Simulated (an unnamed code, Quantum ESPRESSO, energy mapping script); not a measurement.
**Spin model of NiI2 from collinear orders**

How strongly do the moments of NiI2 couple under PBE, QE, GBRV? The plan is to run several orders and fit a Heisenberg model.

Main program and level: Quantum ESPRESSO 7.5; PBE; plane waves, collinear spin, no spin–orbit coupling.

The database entry behind the starting cell differs from later determinations by our own check (an axis about 0.9 % short against later determinations), so it need not match the best structure at ambient conditions.

### 1. The structure

It takes space group R-3m (No. 166, trigonal). The conventional cell has a = 3.892 Å, b = 3.892 Å, c = 19.634 Å, α = 90.00°, β = 90.00°, γ = 120.00°. Nearest to Ni lie 6 I at 2.78 Å. Nearest to I lie 3 Ni at 2.78 Å. Farther neighbours and most contacts between anions are not listed.

No correction acts on the open shell here, which makes this the cheap baseline. These runs use Quantum ESPRESSO.

### 2. Parallel start in cell A (6 atoms)

Each cell gets its own parallel run on the same mesh, so that most of the mesh error cancels in the differences.

The potential files are GBRV's for PBE; pw.x takes the functional from them.

pw.in reads:

```
&control
  calculation = 'scf'
  prefix = 'pw'
  outdir = './tmp/'
  pseudo_dir = './pseudo/'
  verbosity = 'low'
/
&system
  ibrav = 0
  nat = 6
  ntyp = 2
  ecutwfc = 45
  ecutrho = 360
  nbnd = 47
  occupations = 'smearing'
  smearing = 'fd'
  degauss = 0.00367493
  nspin = 2
  starting_magnetization(1) = 0.1111
/
&electrons
  conv_thr = 1.5e-08
  electron_maxstep = 120
  mixing_beta = 0.3
  mixing_mode = 'plain'
/
ATOMIC_SPECIES
  Ni 58.6934 Ni.upf
  I 126.9045 I.upf
CELL_PARAMETERS angstrom
  -1.94600000 3.37057087 0.00000000
  -5.83800000 -3.37057087 0.00000000
  1.94600000 1.12352362 6.54466667
ATOMIC_POSITIONS crystal
  Ni 0.50000000 0.50000000 0.00000000
  Ni 0.00000000 0.00000000 0.00000000
  I 0.50000000 0.75000000 0.75000000
  I 0.00000000 0.25000000 0.75000000
  I 0.50000000 0.25000000 0.25000000
  I 0.00000000 0.75000000 0.25000000
K_POINTS automatic
  6 4 4 0 0 0
```

Run with:

```sh
$ OMP_NUM_THREADS=1 mpirun -n 4 pw.x -nk 4 -in pw.in > pw.out
```

Log:

```text
Program PWSCF v.7.5 starts
[...]
unit-cell volume          =    1158.7518 (a.u.)^3
     number of atoms/cell      =            6
[...]
number of electrons       =        64.00
     number of Kohn-Sham states=           47
     kinetic-energy cutoff     =      45.0000  Ry
     charge density cutoff     =     360.0000  Ry
     scf convergence threshold =      1.5E-08
[...]
Exchange-correlation= SLA  PW   PBE  PBE
[...]
atomic species   magnetization
[...]
4 Sym. Ops., with inversion, found
[...]
number of k points=    40  Fermi-Dirac smearing, width (Ry)=  0.0037
[...]
iteration #  1     ecut=    45.00 Ry     beta= 0.30
[...]
total energy              =    -917.39550738 Ry
     estimated scf accuracy    <      81.93055052 Ry
     total magnetization       =     1.22 Bohr mag/cell
     absolute magnetization    =     1.39 Bohr mag/cell
     iteration #  2     ecut=    45.00 Ry     beta= 0.30
[...]
total energy              =    -948.38931236 Ry
     estimated scf accuracy    <      61.56924323 Ry
     total magnetization       =     0.18 Bohr mag/cell
     absolute magnetization    =     0.25 Bohr mag/cell
     iteration #  3     ecut=    45.00 Ry     beta= 0.30
[...]
total energy              =    -948.10786649 Ry
     estimated scf accuracy    <      13.51597600 Ry
     total magnetization       =     0.11 Bohr mag/cell
     absolute magnetization    =     0.18 Bohr mag/cell
     iteration #  4     ecut=    45.00 Ry     beta= 0.30
[...]
total energy              =    -949.15249236 Ry
     estimated scf accuracy    <       0.39090746 Ry
     total magnetization       =     1.77 Bohr mag/cell
     absolute magnetization    =     1.81 Bohr mag/cell
     iteration #  5     ecut=    45.00 Ry     beta= 0.30
[...]
total energy              =    -949.12251787 Ry
     estimated scf accuracy    <       0.21303159 Ry
     total magnetization       =     2.90 Bohr mag/cell
     absolute magnetization    =     2.94 Bohr mag/cell
     iteration #  6     ecut=    45.00 Ry     beta= 0.30
[...]
total energy              =    -948.97724506 Ry
     estimated scf accuracy    <       2.59233395 Ry
     total magnetization       =     0.92 Bohr mag/cell
     absolute magnetization    =     1.02 Bohr mag/cell
     iteration #  7     ecut=    45.00 Ry     beta= 0.30
[...]
total energy              =    -949.18492665 Ry
     estimated scf accuracy    <       0.01595692 Ry
     total magnetization       =     3.54 Bohr mag/cell
     absolute magnetization    =     3.61 Bohr mag/cell
     iteration #  8     ecut=    45.00 Ry     beta= 0.30
[...]
total energy              =    -949.19307772 Ry
     estimated scf accuracy    <       0.11646215 Ry
     total magnetization       =     3.81 Bohr mag/cell
     absolute magnetization    =     3.88 Bohr mag/cell
     iteration #  9     ecut=    45.00 Ry     beta= 0.30
[...]
total energy              =    -949.19265981 Ry
     estimated scf accuracy    <       0.11452720 Ry
     total magnetization       =     3.85 Bohr mag/cell
     absolute magnetization    =     3.93 Bohr mag/cell
     iteration # 10     ecut=    45.00 Ry     beta= 0.30
[...]
total energy              =    -949.19106203 Ry
     estimated scf accuracy    <       0.09115727 Ry
     total magnetization       =     3.87 Bohr mag/cell
     absolute magnetization    =     3.96 Bohr mag/cell
[...]
total energy              =    -949.18836723 Ry
[...]
iteration # 16     ecut=    45.00 Ry     beta= 0.30
[...]
total energy              =    -949.18837356 Ry
     estimated scf accuracy    <       0.00000153 Ry
     total magnetization       =     3.87 Bohr mag/cell
     absolute magnetization    =     4.03 Bohr mag/cell
     iteration # 17     ecut=    45.00 Ry     beta= 0.30
[...]
total energy              =    -949.18837391 Ry
     estimated scf accuracy    <       0.00000078 Ry
     total magnetization       =     3.87 Bohr mag/cell
     absolute magnetization    =     4.03 Bohr mag/cell
     iteration # 18     ecut=    45.00 Ry     beta= 0.30
[...]
total energy              =    -949.18837413 Ry
     estimated scf accuracy    <       0.00000008 Ry
     total magnetization       =     3.87 Bohr mag/cell
     absolute magnetization    =     4.03 Bohr mag/cell
     iteration # 19     ecut=    45.00 Ry     beta= 0.30
[...]
total energy              =    -949.18837415 Ry
     estimated scf accuracy    <       0.00000003 Ry
     total magnetization       =     3.87 Bohr mag/cell
[...]
13.1249  13.2984  13.3844  14.3647  14.8683  15.3100  15.5288
          k =-0.1250-0.0722 0.1982 (  5910 PWs)   bands (ev):
[...]
13.3265  13.5350  13.9620  13.9954  14.4401  14.7512  15.1775
          k =-0.1250-0.0722-0.2478 (  5911 PWs)   bands (ev):
[...]
13.4414  13.6099  13.6328  14.1908  14.3104  14.6929  15.2680
          k =-0.1250-0.0722-0.0991 (  5890 PWs)   bands (ev):
[...]
12.6785  13.3079  13.4277  13.8165  15.1343  15.3012  15.5711
          k = 0.2500 0.1443-0.0991 (  5872 PWs)   bands (ev):
[...]
13.7603  13.7604  13.9879  13.9879  14.9224  14.9225  15.6799
          k = 0.2500 0.1443 0.0496 (  5903 PWs)   bands (ev):
[...]
13.2903  13.6022  13.6178  14.0573  14.5165  14.8490  15.6020
          k = 0.2500 0.1443-0.3965 (  5910 PWs)   bands (ev):
[...]
13.8872  13.8873  13.9187  13.9187  14.5968  14.5968  15.1733
          k =-0.0833 0.1443 0.0000 (  5876 PWs)   bands (ev):
[...]
k =-0.0833 0.1443 0.1487 (  5906 PWs)   bands (ev):
[...]
k =-0.0833 0.1443-0.2973 (  5934 PWs)   bands (ev):
[...]
k =-0.2083 0.0722 0.0496 (  5888 PWs)   bands (ev):
[...]
k =-0.2083 0.0722 0.1982 (  5909 PWs)   bands (ev):
[...]
k =-0.2083 0.0722-0.2478 (  5907 PWs)   bands (ev):
[...]
k =-0.2083 0.0722-0.0991 (  5892 PWs)   bands (ev):
[...]
k = 0.1667 0.2887-0.0991 (  5890 PWs)   bands (ev):
[...]
k = 0.1667 0.2887 0.0496 (  5899 PWs)   bands (ev):
[...]
k = 0.1667 0.2887-0.3965 (  5894 PWs)   bands (ev):
[...]
k =-0.1667 0.2887 0.0000 (  5910 PWs)   bands (ev):
[...]
k =-0.1667 0.2887 0.1487 (  5902 PWs)   bands (ev):
[...]
k =-0.1667 0.2887-0.2973 (  5912 PWs)   bands (ev):
[...]
k =-0.2917 0.2165 0.0496 (  5924 PWs)   bands (ev):
[...]
k =-0.2917 0.2165 0.1982 (  5908 PWs)   bands (ev):
[...]
[... cut ...]
[...]
k =-0.2083 0.0722 0.0496 (  5888 PWs)   bands (ev):
[...]
k =-0.2083 0.0722 0.1982 (  5909 PWs)   bands (ev):
[...]
k =-0.2083 0.0722-0.2478 (  5907 PWs)   bands (ev):
[...]
k =-0.2083 0.0722-0.0991 (  5892 PWs)   bands (ev):
[...]
k = 0.1667 0.2887-0.0991 (  5890 PWs)   bands (ev):
[...]
k = 0.1667 0.2887 0.0496 (  5899 PWs)   bands (ev):
[...]
k = 0.1667 0.2887-0.3965 (  5894 PWs)   bands (ev):
[...]
k =-0.1667 0.2887 0.0000 (  5910 PWs)   bands (ev):
[...]
k =-0.1667 0.2887 0.1487 (  5902 PWs)   bands (ev):
[...]
k =-0.1667 0.2887-0.2973 (  5912 PWs)   bands (ev):
[...]
k =-0.2917 0.2165 0.0496 (  5924 PWs)   bands (ev):
[...]
k =-0.2917 0.2165 0.1982 (  5908 PWs)   bands (ev):
[...]
k =-0.2917 0.2165-0.2478 (  5919 PWs)   bands (ev):
[...]
k =-0.2917 0.2165-0.0991 (  5905 PWs)   bands (ev):
[...]
k = 0.0833 0.4330-0.0991 (  5908 PWs)   bands (ev):
[...]
k = 0.0833 0.4330 0.0496 (  5919 PWs)   bands (ev):
[...]
k = 0.0833 0.4330-0.3965 (  5920 PWs)   bands (ev):
[...]
k = 0.2500-0.4330-0.0000 (  5916 PWs)   bands (ev):
[...]
k = 0.2500-0.4330 0.1487 (  5918 PWs)   bands (ev):
[...]
k = 0.2500-0.4330-0.2973 (  5912 PWs)   bands (ev):
[...]
k = 0.1250-0.5052 0.0496 (  5908 PWs)   bands (ev):
[...]
k = 0.1250-0.5052 0.1982 (  5916 PWs)   bands (ev):
[...]
k = 0.1250-0.5052-0.2478 (  5910 PWs)   bands (ev):
[...]
12.6939  12.6939  13.6731  13.6731  16.6281  16.6281  17.6104
          k = 0.1250-0.5052-0.0991 (  5906 PWs)   bands (ev):
[...]
12.8632  12.8632  13.4917  13.4918  16.2991  16.2992  16.8167
          k = 0.5000-0.2887-0.0991 (  5896 PWs)   bands (ev):
[...]
13.4166  13.4166  14.4439  14.4439  15.0053  15.0053  16.0426
          k = 0.5000-0.2887 0.0496 (  5910 PWs)   bands (ev):
[...]
12.5892  12.5892  13.7193  13.7193  16.3956  16.3956  17.3734
          k = 0.5000-0.2887-0.3965 (  5912 PWs)   bands (ev):
   -95.8463 -95.8463 -56.3144 -56.3143 -56.2759 -56.2759 -56.2727 -56.2727
    -5.8877  -5.8877  -5.6372  -5.6372   1.2115   1.2115   2.0168   2.0168
     4.2446   4.2447   4.2809   4.2809   4.3040   4.3040   4.4075   4.4075
     5.2095   5.2095   5.5594   5.5594   5.5752   5.5752   7.3736   7.3736
     7.4718   7.4718   8.8403   8.8403  11.0527  11.0528  11.8783  11.8783
    12.9956  12.9957  13.2100  13.2100  15.6963  15.6963  19.2200
     the Fermi energy is     6.5484 ev
!    total energy              =    -949.18837416 Ry
     estimated scf accuracy    <       0.00000001 Ry
     smearing contrib. (-TS)   =      -0.00107156 Ry
     internal energy E=F+TS    =    -949.18730260 Ry
     The total energy is F=E-TS. E is the sum of the following terms:
     one-electron contribution =    -756.33802508 Ry
     hartree contribution      =     401.84693127 Ry
     xc contribution           =    -264.73607650 Ry
     ewald contribution        =    -329.96013228 Ry
     total magnetization       =     3.87 Bohr mag/cell
     absolute magnetization    =     4.03 Bohr mag/cell
     convergence has been achieved in  20 iterations
=------------------------------------------------------------------------------=
   JOB DONE.
=------------------------------------------------------------------------------=
```

The job ended after 2.2 min (4 MPI ranks of Intel Xeon 6975P-C (Granite Rapids), shared host; peak memory 1.3 GiB; 8.7 min of CPU time).

Spin moment in the sphere by atom:

| atom | spin moment in the sphere (μB) |
| --- | --- |
| Ni1 | 1.26 |
| Ni2 | 1.26 |
| I3 | 0.22 |
| I4 | 0.22 |
| I5 | 0.22 |
| I6 | 0.22 |

The run ends ferromagnetic.

### 3. Compensated +− start in cell A (6 atoms)

This order reverses 4 of the 6 neighbours at 3.89 Å, 4 of the 6 neighbours at 6.74 Å and 4 of the 6 neighbours at 6.92 Å, counted for an average magnetic atom.

pw.in: that of step 2 with these lines changed.

```diff
@@ -10,6 +10,6 @@
   nat = 6
-  ntyp = 2
+  ntyp = 3
   ecutwfc = 45
   ecutrho = 360
-  nbnd = 47
+  nbnd = 45
   occupations = 'smearing'
@@ -19,2 +19,3 @@
   starting_magnetization(1) = 0.1111
+  starting_magnetization(2) = -0.1111
 /
@@ -27,3 +28,4 @@
 ATOMIC_SPECIES
-  Ni 58.6934 Ni.upf
+  Ni1 58.6934 Ni.upf
+  Ni2 58.6934 Ni.upf
   I 126.9045 I.upf
@@ -34,4 +36,4 @@
 ATOMIC_POSITIONS crystal
-  Ni 0.50000000 0.50000000 0.00000000
-  Ni 0.00000000 0.00000000 0.00000000
+  Ni1 0.50000000 0.50000000 0.00000000
+  Ni2 0.00000000 0.00000000 0.00000000
   I 0.50000000 0.75000000 0.75000000
```

Log:

```text
[banner, memory and clock lines left out]
Program PWSCF v.7.5 starts
[...]
unit-cell volume          =    1158.7518 (a.u.)^3
     number of atoms/cell      =            6
[...]
number of electrons       =        64.00
     number of Kohn-Sham states=           45
     kinetic-energy cutoff     =      45.0000  Ry
     charge density cutoff     =     360.0000  Ry
     scf convergence threshold =      1.5E-08
[...]
Exchange-correlation= SLA  PW   PBE  PBE
[...]
atomic species   magnetization
[...]
4 Sym. Ops., with inversion, found
[...]
number of k points=    40  Fermi-Dirac smearing, width (Ry)=  0.0037
[...]
iteration #  1     ecut=    45.00 Ry     beta= 0.30
[...]
total energy              =    -917.44823042 Ry
     estimated scf accuracy    <      81.81923807 Ry
     total magnetization       =     0.00 Bohr mag/cell
     absolute magnetization    =     1.54 Bohr mag/cell
     iteration #  2     ecut=    45.00 Ry     beta= 0.30
[...]
total energy              =    -948.39597273 Ry
     estimated scf accuracy    <      61.40839414 Ry
     total magnetization       =     0.00 Bohr mag/cell
     absolute magnetization    =     0.26 Bohr mag/cell
     iteration #  3     ecut=    45.00 Ry     beta= 0.30
[...]
total energy              =    -948.09112343 Ry
     estimated scf accuracy    <      13.53658522 Ry
     total magnetization       =     0.00 Bohr mag/cell
     absolute magnetization    =     0.19 Bohr mag/cell
[...]
total energy              =    -949.18595461 Ry
[...]
iteration # 18     ecut=    45.00 Ry     beta= 0.30
[...]
total energy              =    -949.18595467 Ry
     estimated scf accuracy    <       0.00000003 Ry
     total magnetization       =    -0.00 Bohr mag/cell
     absolute magnetization    =     3.39 Bohr mag/cell
     iteration # 19     ecut=    45.00 Ry     beta= 0.30
[...]
Magnetic moment per site  (integrated on atomic sphere of radius R)
     atom   1 (R=0.295)  charge= 16.9152  magn=  1.2447
     atom   2 (R=0.295)  charge= 16.9154  magn= -1.2447
     atom   3 (R=0.295)  charge=  4.2354  magn= -0.0715
     atom   4 (R=0.295)  charge=  4.2358  magn=  0.0716
[...]
k = 0.2500 0.1443-0.3965 (  5910 PWs)   bands (ev):
[...]
k =-0.0833 0.1443 0.0000 (  5876 PWs)   bands (ev):
[...]
k =-0.0833 0.1443 0.1487 (  5906 PWs)   bands (ev):
[...]
k =-0.0833 0.1443-0.2973 (  5934 PWs)   bands (ev):
[...]
k =-0.2083 0.0722 0.0496 (  5888 PWs)   bands (ev):
[...]
k =-0.2083 0.0722-0.2478 (  5907 PWs)   bands (ev):
[...]
k = 0.1667 0.2887-0.0991 (  5890 PWs)   bands (ev):
[...]
k = 0.1667 0.2887 0.0496 (  5899 PWs)   bands (ev):
[...]
[... cut ...]
[...]
k = 0.1667 0.2887 0.0496 (  5899 PWs)   bands (ev):
[...]
k =-0.2917 0.2165 0.0496 (  5924 PWs)   bands (ev):
[...]
k =-0.2917 0.2165 0.1982 (  5908 PWs)   bands (ev):
[...]
k =-0.2917 0.2165-0.2478 (  5919 PWs)   bands (ev):
[...]
k =-0.2917 0.2165-0.0991 (  5905 PWs)   bands (ev):
[...]
k = 0.0833 0.4330-0.0991 (  5908 PWs)   bands (ev):
[...]
k = 0.0833 0.4330 0.0496 (  5919 PWs)   bands (ev):
[...]
k = 0.0833 0.4330-0.3965 (  5920 PWs)   bands (ev):
[...]
k = 0.2500-0.4330-0.0000 (  5916 PWs)   bands (ev):
[...]
k = 0.2500-0.4330 0.1487 (  5918 PWs)   bands (ev):
[...]
k = 0.2500-0.4330-0.2973 (  5912 PWs)   bands (ev):
[...]
k = 0.1250-0.5052 0.0496 (  5908 PWs)   bands (ev):
[...]
k = 0.1250-0.5052 0.1982 (  5916 PWs)   bands (ev):
[...]
k = 0.1250-0.5052-0.2478 (  5910 PWs)   bands (ev):
[...]
k = 0.1250-0.5052-0.0991 (  5906 PWs)   bands (ev):
[...]
k = 0.5000-0.2887-0.0991 (  5896 PWs)   bands (ev):
[...]
k = 0.5000-0.2887 0.0496 (  5910 PWs)   bands (ev):
[...]
12.4750  12.5237  13.6244  13.6548  16.2361
          k = 0.5000-0.2887-0.3965 (  5912 PWs)   bands (ev):
[...]
4.5705   4.5966   4.7081   5.1944   5.3599   5.5512   6.4358   6.4628
     7.3484   7.3899   8.6366   8.8034  10.9814  11.0070  11.7519  11.7532
    12.8682  12.9492  13.1220  13.1490  15.4929
     the Fermi energy is     6.5271 ev
!    total energy              =    -949.18595471 Ry
     estimated scf accuracy    <          2.5E-09 Ry
     smearing contrib. (-TS)   =      -0.00105223 Ry
     internal energy E=F+TS    =    -949.18490248 Ry
     The total energy is F=E-TS. E is the sum of the following terms:
     one-electron contribution =    -756.33492924 Ry
     hartree contribution      =     401.83758149 Ry
     xc contribution           =    -264.72742244 Ry
     ewald contribution        =    -329.96013228 Ry
     total magnetization       =    -0.00 Bohr mag/cell
     absolute magnetization    =     3.39 Bohr mag/cell
     convergence has been achieved in  19 iterations
```

Elapsed: 2.1 min, on 4 MPI ranks; peak memory 1.3 GiB; 8.2 min of CPU time.

Spin moment in the sphere by atom:

| atom | spin moment in the sphere (μB) |
| --- | --- |
| Ni1 | 1.24 |
| Ni2 | -1.24 |
| I3 | -0.07 |
| I4 | 0.07 |
| I5 | -0.07 |
| I6 | 0.07 |

The run ends antiferromagnetic, 16.39 meV a magnetic atom above the parallel order of its cell (energies taken at zero occupation width, not the printed F).

### 4. Order 3: parallel, cell B of 9 atoms

A new cell needs its own zero of energy.

pw.in reads:

```
&control
  calculation = 'scf'
  prefix = 'pw'
  outdir = './tmp/'
  pseudo_dir = './pseudo/'
  verbosity = 'low'
/
&system
  ibrav = 0
  nat = 9
  ntyp = 2
  ecutwfc = 45
  ecutrho = 360
  nbnd = 68
  occupations = 'smearing'
  smearing = 'fd'
  degauss = 0.00367493
  nspin = 2
  starting_magnetization(1) = 0.1111
/
&electrons
  conv_thr = 2.2e-08
  electron_maxstep = 120
  mixing_beta = 0.3
  mixing_mode = 'plain'
/
ATOMIC_SPECIES
  Ni 58.6934 Ni.upf
  I 126.9045 I.upf
CELL_PARAMETERS angstrom
  -5.83800000 -3.37057087 0.00000000
  -5.83800000 3.37057087 0.00000000
  -1.94600000 -1.12352362 -6.54466667
ATOMIC_POSITIONS crystal
  Ni 0.66666667 0.66666667 0.00000000
  Ni 0.33333333 0.33333333 0.00000000
  Ni 0.00000000 0.00000000 0.00000000
  I 0.91666667 0.66666667 0.25000000
  I 0.58333333 0.33333333 0.25000000
  I 0.25000000 0.00000000 0.25000000
  I 0.41666667 0.66666667 0.75000000
  I 0.08333333 0.33333333 0.75000000
  I 0.75000000 0.00000000 0.75000000
K_POINTS automatic
  5 5 4 0 0 0
```

Log:

```text
[banner, memory and clock lines left out]
Program PWSCF v.7.5 starts
[...]
unit-cell volume          =    1738.1277 (a.u.)^3
     number of atoms/cell      =            9
[...]
number of electrons       =        96.00
     number of Kohn-Sham states=           68
     kinetic-energy cutoff     =      45.0000  Ry
     charge density cutoff     =     360.0000  Ry
[...]
internal energy E=F+TS    =   -1423.78119702 Ry
     The total energy is F=E-TS. E is the sum of the following terms:
     one-electron contribution =   -1134.49824054 Ry
     hartree contribution      =     602.76152538 Ry
     xc contribution           =    -397.10428342 Ry
     ewald contribution        =    -494.94019843 Ry
     total magnetization       =     5.83 Bohr mag/cell
     absolute magnetization    =     6.06 Bohr mag/cell
     convergence has been achieved in  19 iterations
[key lines of the parts left out:]
!    total energy              =   -1423.78270490 Ry
the Fermi energy is     6.5387 ev
```

Elapsed: 4.5 min, on 4 MPI ranks; peak memory 2 GiB; 18 min of CPU time.

The run ends ferromagnetic. For each magnetic atom its energy differs from the parallel run of the first cell by -0.88 meV, an error that one common reference would have brought in.

### 5. Run 4 (uncompensated ++−; cell B, 9 atoms)

This order reverses 4 of the 6 neighbours at 3.89 Å, 0 of the 6 neighbours at 6.74 Å and 2.67 of the 6 neighbours at 6.92 Å, counted for an average magnetic atom.

pw.in: that of step 4 with these lines changed.

```diff
@@ -10,6 +10,6 @@
   nat = 9
-  ntyp = 2
+  ntyp = 3
   ecutwfc = 45
   ecutrho = 360
-  nbnd = 68
+  nbnd = 66
   occupations = 'smearing'
@@ -19,2 +19,3 @@
   starting_magnetization(1) = 0.1111
+  starting_magnetization(2) = -0.1111
 /
@@ -27,3 +28,4 @@
 ATOMIC_SPECIES
-  Ni 58.6934 Ni.upf
+  Ni1 58.6934 Ni.upf
+  Ni2 58.6934 Ni.upf
   I 126.9045 I.upf
@@ -34,5 +36,5 @@
 ATOMIC_POSITIONS crystal
-  Ni 0.66666667 0.66666667 0.00000000
-  Ni 0.33333333 0.33333333 0.00000000
-  Ni 0.00000000 0.00000000 0.00000000
+  Ni1 0.66666667 0.66666667 0.00000000
+  Ni1 0.33333333 0.33333333 0.00000000
+  Ni2 0.00000000 0.00000000 0.00000000
   I 0.91666667 0.66666667 0.25000000
```

Log:

```text
[banner, memory and clock lines left out]
Program PWSCF v.7.5 starts
[...]
unit-cell volume          =    1738.1277 (a.u.)^3
     number of atoms/cell      =            9
[...]
number of electrons       =        96.00
     number of Kohn-Sham states=           66
     kinetic-energy cutoff     =      45.0000  Ry
     charge density cutoff     =     360.0000  Ry
[...]
internal energy E=F+TS    =   -1423.78674388 Ry
     The total energy is F=E-TS. E is the sum of the following terms:
     one-electron contribution =   -1134.63257548 Ry
     hartree contribution      =     602.86928340 Ry
     xc contribution           =    -397.08325337 Ry
     ewald contribution        =    -494.94019843 Ry
     total magnetization       =     1.99 Bohr mag/cell
     absolute magnetization    =     5.01 Bohr mag/cell
     convergence has been achieved in  21 iterations
[key lines of the parts left out:]
!    total energy              =   -1423.78711043 Ry
the Fermi energy is     6.5672 ev
```

The job ended after 4.8 min (4 MPI ranks; peak memory 2 GiB).

The run ends ferrimagnetic, 22.57 meV a magnetic atom below the parallel order of its cell (energies taken at zero occupation width, not the printed F).

(Part 1 of 2 ends here.)

[Logs and program files are shortened in this print: banners, set-up blocks, solver, clock and traceback lines can be left out without a mark of their own.]

[Logs are printed without paths, hosts, clocks, repeated set-up lines and the standing remarks that a program may print on its own settings, such as how far it seeks lower states.]

[Hosts, paths, dates, database ids (printed as entryN), source tags and the programs' standing remarks are cut or masked in the printed files.]

[Where a cell is said to come from a database of computed structures, the database is the Materials Project.]
